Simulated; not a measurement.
# Cu_Zr (0) in a 96-atom cell of ZrO2 (P2_1/c), part 3 of 3

Wanted: the geometry of Cu_Zr at charge 0 in ZrO2 (P2_1/c), and the states that it brings. We take a cell of 96 host atoms with 1 Zr taken out and 1 Cu put in.

Plane-wave PAW DFT, r2SCAN and PBEsol; relaxation and single points of a defect supercell.

So far. Step 3 (Single point): Under r2SCAN at the first k-point of a 2×2×2 shifted mesh, the highest filled state is spin down, spread over 21 of 96 atoms, and the lowest empty one, 0.44 eV above it, is spin up, spread over 6 of 96 atoms.

### 4. Single point on the relaxed structure, PBEsol

Level of this step: plane-wave PAW DFT, PBEsol; single point of a neutral defect supercell on the structure relaxed with r2SCAN; PAW set soft_1.

PBEsol on the same structure is run to see how far the result rests on the functional, though not on the errors that semilocal functionals share; the sampling changes too, to one point at (¼, ¼, ¼), so differences hold both changes. This run also reports how far each state near the gap is spread, and the spin density at the nuclei.

The sampling is now one point at (¼, ¼, ¼).

q0_M1.pbesol/input.yaml reads:

```yaml
crystal:
  checkpoint: "../q0_M1.relax.run"
  host: checkpoint
basis:
  ecutwfc: 420
  xc_grid: 2
hamiltonian:
  xc: pbesol
  pseudopotentials: { kind: paw, paw: { folder: soft_1 }, xc_functional: pbe }
kpoints:
  mp_grid: { grid: [1, 1, 1], shift: [0.25, 0.25, 0.25] }
magnetization:
  spin_polarized: true
  initial_magnetization: 1
  spin_locking: { lock_magnetization: hard }
scf:
  occupations: { method: fermi_dirac, width: 0.01 }
  max_iter: 60
output:
  forces: true
  eigenvalues: true
  charged_corrections:
    epsilon: [[5.41, 0.0, 0.17], [0.0, 5.46, 0.0], [0.17, 0.0, 5.06]]
    static_epsilon: [[24.57, 0.0, 1.56], [0.0, 22.75, 0.0], [1.56, 0.0, 17.9]]
    defect_position: [0.638072, 0.521056, 0.60488]
  eigenstates: { localisation: true }
  populations: true
  efg: {}
checkpoint:
  write: "../q0_M1.pbesol.run"
  compress: false
  write_wavefunctions: false
  write_every: 100000
```

Command:

```
dft run input.yaml --threads 5 --pin off --max-ram 37683MiB --backend cuda --events-out ev --progress --plain --runs-dir out
```

Numbers of over 12 decimals in the logs are rounded to 6 here.

What it wrote:

```text
[...]
GPU FFT provider: cuFFT
GPU libraries: cuBLAS 13.8.2, cuFFT 12.4.0, cuSOLVER 12.3.4
Crystal: 96 atoms, lattice volume = 1132.759 Å³
Basis set: ecut = 420 eV, 22157 PW (Γ), exchange–correlation on 144×144×144 points (8 copies of the dense FFT grid, shifted against one another)
Bands: 484, of which v1, the nominal top of the filled ones, is band 388 counted from 1 (387 counted from 0)
Symmetry: 1 space group operations
[...]
k-points: 1
[...]
Starting moments: Σ|m| = 1 μB on 2 of 96 sites
[...]
GPU buffer pool allocated for 373248 grid points (all kernels)
GPU transforms: local potential and band sums: pruned to the plane-wave sphere, on 72×72×72
[...]
atom  91  O  V_zz =    +9.209328   η = 0.0738   by run symmetry: allowed
[...]
atom  93  O  V_zz =    -3.610216   η = 0.2325   by run symmetry: allowed
[...]
--- Band table (eV) ---
[...]
--- Löwdin populations: 96 sites ---
  site symbol       q [e]    m [muB]
     0     Zr     10.5854    -0.0018
     1     Zr     10.5754     0.0002
  [... 21 atoms left out ...]
    23      O      6.6475     0.0430
  [... 33 atoms left out ...]
    57      O      6.6837     0.1453
  [... 9 atoms left out ...]
    67      O      6.7003     0.0246
  [... 6 atoms left out ...]
    74     Zr     10.5699    -0.0001
  [... 1 atom left out ...]
    76      O      6.6093     0.0508
  [... 10 atoms left out ...]
    87     Cu     17.5942     0.3124
  [... 1 atom left out ...]
    89      O      6.6649     0.2865
    90      O      6.6951     0.0321
  [... 1 atom left out ...]
    92      O      6.6388     0.0082
  [... 3 atoms left out ...]
  spilling = 0.004237 (of n_electrons = 775.000000)
[key lines of the parts left out:]
SCF converged after 20 iterations
Magnetization: 1.0000 μB (388.0000 up, 387.0000 down)
Free energy (F): -170633.912571 eV
Fermi energy:    10.244014 (↑ 10.228361, ↓ 10.283900) eV
```

Wall time 16 s (1 × NVIDIA H100 80GB HBM3 with 5 threads of AMD EPYC 7R13 (Zen 3), shared host); peak memory 1.7 GiB; 56 s of CPU time.

Under PBEsol at one point at (¼, ¼, ¼) the largest force component on this structure is 0.20 eV/Å, so it isn't at rest in these settings.

Under PBEsol at one point at (¼, ¼, ¼), the highest filled state is spin down, spread over 14 of 96 atoms, and the lowest empty one, 0.39 eV above it, is spin up, spread over 6 of 96 atoms.

The largest moments in the atoms' spheres: Cu88 0.37, O90 0.24, O58 0.13, O77 0.04, O24 0.03, O91 0.02 μB.

Contact couplings A = (2/3) μ0 ge μB gN μN ρs / (2S h), for each element's most abundant magnetic isotope:

```
atom  isotope  distance from the centre (Å)  contact spin density (e/Å³)  A (MHz)
Cu88     63Cu                          0.30                       -0.752   -132.2
 O90      17O                          1.97                        0.573    -51.5
 O58      17O                          2.32                        0.400    -35.9
 O24      17O                          2.04                        0.107     -9.6
 O91      17O                          1.96                       0.0841     -7.6
```

From the caveats of place-levels on the r2SCAN run of this state at a 2×2×2 shifted mesh, each cut to its opening words:

- charge 0 (1 μB): the far atoms show a dipole or second moment of the defect's charge, for which the correction takes or leaves out 0.06 eV: further moments aren't read, and the [...]
- charge 0 (1 μB): its displacements don't fall off away from the defect: farther atoms stand 0.026 Å off the host's places
- charge 0 (1 μB): flagged: stability check not made

### 5. Summary of results

| Item | Value |
| --- | --- |
| charge | 0 |
| total moment | 1.00 μB, locked in the input |
| energy gained in the first finished relaxation of this state as set up | 2.52 eV, from the randomly displaced start |
| largest displacement from the ideal sites (r2SCAN) | 0.33 Å |
| neighbours of Cu88 (r2SCAN) | O 1.86, O 1.88, O 2.01, O 2.07, O 2.11, O 2.16 Å |
| move of Cu88 off its site | 0.30 Å |
| highest filled state at the first k-point (r2SCAN, 2×2×2 shifted mesh) | spin down, spread over 21 of 96 atoms |
| lowest empty state at the first k-point (r2SCAN, 2×2×2 shifted mesh) | 0.44 eV above it, spin up, spread over 6 of 96 atoms |
| largest moment in an atom's sphere (r2SCAN, 2×2×2 shifted mesh) | 0.46 μB on Cu88 |
| largest contact hyperfine coupling (r2SCAN, 2×2×2 shifted mesh) | -143 MHz (63Cu, Cu88) |
| highest filled state at the first k-point (PBEsol, one point at (¼, ¼, ¼)) | spin down, spread over 14 of 96 atoms |
| lowest empty state at the first k-point (PBEsol, one point at (¼, ¼, ¼)) | 0.39 eV above it, spin up, spread over 6 of 96 atoms |
| largest moment in an atom's sphere (PBEsol, one point at (¼, ¼, ¼)) | 0.37 μB on Cu88 |

At charge 0 the cell relaxes by 2.52 eV from its start (a figure that depends in part on that start) in its first finished relaxation; after the last one (r2SCAN) atoms stand up to 0.33 Å from the ideal sites; at the first k-point (r2SCAN, 2×2×2 shifted mesh) the highest filled state is spread over 21 of 96 atoms and the lowest empty one lies 0.44 eV above it. place-levels (r2SCAN) holds charge 0 at 1 μB (lowest) and 3 μB (0.06 eV over the lowest), and puts (+1/0) at 0.00 eV and (0/−1) at 0.17 eV above the valence top, with a gap of 4.16 eV. The energy fell by 2.518 eV from the randomly displaced start; against the sites as typed, O93 ends farthest off, by 0.33 Å, once the mean shift is taken out. Limits (r2SCAN results): r2SCAN makes the gap too small and tends to spread out bound carriers.

[Logs are printed without paths, hosts, clocks, repeated set-up lines and the standing remarks that a program may print on its own settings, such as how far it seeks lower states.]

[Hosts, paths, dates, database ids (printed as entryN), source tags and the programs' standing remarks are cut or masked in the printed files.]

[A defect's name tells the site on which it was built; relaxed atoms can leave that site.]

[For some hosts the program warned that the k-mesh of the response run may be too coarse for force constants and the static dielectric constant; such warnings are not shown here.]
